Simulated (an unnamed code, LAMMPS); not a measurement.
# Site preference of a vacancy of O in glassy 74SiO2-15ZnO-11Na2O (mol %) (77 atoms): runs compared

Aim: make a vacancy of O at several sites of glassy 74SiO2-15ZnO-11Na2O (mol %) (77 atoms), relax each, and compare their energies.

Computed with the unnamed code: Kohn-Sham DFT, PBE, PAW (set soft_2), plane waves.

**1. The cell as built**

The cell holds 77 atoms: 20 Si, 4 Zn, 6 Na and 47 O. Its edges and angles: a = 10.161 Å, b = 10.161 Å, c = 10.161 Å, α = 90.0°, β = 90.0°, γ = 90.0°. 77 atoms (20 Si, 4 Zn, 6 Na, 47 O) placed at random at 2.58 g/cm³, melted at 4000 K for 10 ps at fixed volume with the Morse and Coulomb pair potential with partial charges (Pedone, Malavasi, Menziani, Cormack and Segre, J. Phys. Chem. B 110, 11780 (2006)). Quenched from 4000 K to 300 K at 50 K/ps and fixed volume, held 10 ps at zero pressure, then minimised at fixed cell.

Limits known from the start: The quench rate of 50 K/ps is many orders above laboratory rates, so the cell is likely richer in defects and strain than a real sample. The network of bonds at the start is that of the classical potential that made the cell, and needn't be the one that DFT or experiment would give. Sampling is at Γ alone, for a cell whose shortest periodic width is 10 Å.

**2. The reference run**

The reference is a single point at the end of the relaxation.

Every defect cell starts from the geometry of this run and is relaxed in the fixed cell.

Its input, with most atom lines left out:

```yaml
crystal:
  lattice:
    - [10.16074, 0.0, 0.0]
    - [0.0, 10.16074, 0.0]
    - [0.0, 0.0, 10.16074]
  atoms:
    - { symbol: Si, position: [0.81409, 0.30327, 0.12316] }
    - { symbol: Si, position: [0.80783, 0.99189, 0.41656] }
    - { symbol: Si, position: [0.00432, 0.20863, 0.71189] }
    - { symbol: Si, position: [0.36133, 0.55892, 0.11813] }
    - { symbol: Si, position: [0.15061, 0.71142, 0.93987] }
    - { symbol: Si, position: [0.82558, 0.72852, 0.29814] }
    - { symbol: Si, position: [0.47384, 0.4069, 0.8783] }
    [... atom lines 8 to 77 left out ...]
kpoints:
  mp_grid: { grid: [1, 1, 1] }
hamiltonian:
  xc: pbe
scf:
  occupations: { method: fermi_dirac, width: 0.025 }
output:
  forces: true
  stress: true
  populations: true
  dos:
    method: { smearing: { sigma: 0.15 } }
    de: 0.1
    projected: { site_lists: { Na: [Na], O: [O], Si: [Si], Zn: [Zn] } }
  eigenvalues: true
  write_density: true
  write_potential: true
  volumetric_format: npy
  elf: true
```

* free energy per atom: -800.6786 eV/atom
* r.m.s. force component: 0.01068 eV/Å
* pressure: 1.137 GPa

Filled and empty levels are parted by 3.44 eV (at Γ alone); a semilocal functional tends to put such gaps too low. In a disordered cell it changes from sample to sample, and tail or defect levels can set it.

**3. The runs**

Each row is one run, on 4 threads of Arm Neoverse V2, shared host. The free energy is the program's total, comparable only between runs with the same functional, potentials and atoms.

```tsv
run	atoms	outcome	ionic steps, all passes	free energy (eV)	time	host memory (GiB)
Single point at the start	77	converged	-	-61648.830	7 s	1.3
Relaxation	77	converged	11	-61652.255	69 s	1.3
Single point at the relaxed geometry	77	converged	-	-61652.255	12 s	1.3
Vacancy of O, site O48	76	converged	21	-61082.951	5.9 min	2.0
Vacancy of O, site O77	76	converged	12	-61084.610	3.5 min	2.0
Vacancy of O, site O62	76	converged	13	-61083.359	3.6 min	2.0
Vacancy of O, site O45	76	converged	17	-61082.580	4.9 min	2.0
Vacancy of O, site O57	76	converged	47	-61083.017	13 min	2.0
Vacancy of O, site O56	76	converged	22	-61082.854	6.3 min	2.0
```

In some runs the program notes that starting moments were not kept.

The surroundings of site O77, the cheapest one, after relaxation: 10 atoms, nearest first, with positions taken from that point. Atoms keep their numbers of the cell before the removal, where the removed atom was number 77.

```tsv
atom	x	y	z	distance (Å)	bonds
Zn22	1.15	0.40	0.48	1.30	2
Zn21	-1.09	1.19	0.64	1.74	3
Na25	-0.06	-0.26	-2.34	2.35	3
O70	2.16	-1.10	1.07	2.65	3
Na26	-0.85	-1.43	2.25	2.80	2
Na27	1.32	-2.28	-0.95	2.80	4
O50	2.36	1.36	-0.78	2.83	3
O57	-2.91	0.25	0.05	2.92	3
O63	-0.09	-3.00	0.72	3.09	4
O60	-1.32	2.69	-0.86	3.11	4
```

The column of bonds counts only the pairs O-Si within 2.08 Å, O-Na within 2.77 Å, O-Zn within 2.38 Å; other neighbours, such as metal atoms beside each other in a compound, aren't counted, and periodic images can show an atom twice.

**4. The sites compared**

All these cells hold the same atoms, so their energies can be compared with no chemical potential.

```tsv
site	neighbours	mean distance (Å)	atoms within 6 Å	energy over the best site (eV)	before relaxation (eV)	gain on relaxing (eV)
O77	Na3Zn2	2.19	68	0.00	0.00	1.10
O62	ZnSi	1.72	64	1.25	1.00	0.85
O57	Zn2Si	1.92	65	1.59	1.25	0.76
O48	Si2	1.61	65	1.66	2.07	1.51
O56	Si2	1.62	66	1.76	2.06	1.41
O45	Si2	1.62	61	2.03	2.20	1.28
```

Neighbours are those of the relaxed host within 2.08 Å (O-Si), 2.93 Å (O-Na), 2.38 Å (O-Zn); other pairs aren't counted.

**5. What came out**

The cheapest site is O77 (5 neighbours, Na3Zn2); the dearest, O45 (2 neighbours, Si2), costs 2.0 eV more. By coordination the energies over the best site are 1.25 to 2.03 eV with 2 neighbours, 1.59 eV with 3 neighbours and 0.00 eV with 5 neighbours. The chemistry differs between sites, which can decide the order more than coordination does: at O45 Si moved to within 1.0 Å of the empty place. At O57 (largest move 1.6 Å) other atoms changed place, so the end state is more than the plain defect. Relaxation gains 0.76 to 1.5 eV and leaves the best site the same.

Caveats: Defects are neutral and interact with their images. The reference ran with fermi-dirac smearing of 0.025 eV, but 6 of the 6 defect cells with fermi-dirac smearing of 0.025 eV, spin polarised. In a disordered cell the relaxation can also rearrange atoms far from the site. In the spin-polarised runs the search for a state of lower energy was switched off. Only 6 of the 47 O sites were tried; unless symmetry makes the others alike to these, a cheaper one may exist.

The DFT runs together took 39 min of wall time.

[Logs are printed without paths, hosts, clocks, repeated set-up lines and the standing remarks that a program may print on its own settings, such as how far it seeks lower states.]

[Hosts, paths, dates, database ids (printed as entryN), source tags and the programs' standing remarks are cut or masked in the printed files.]
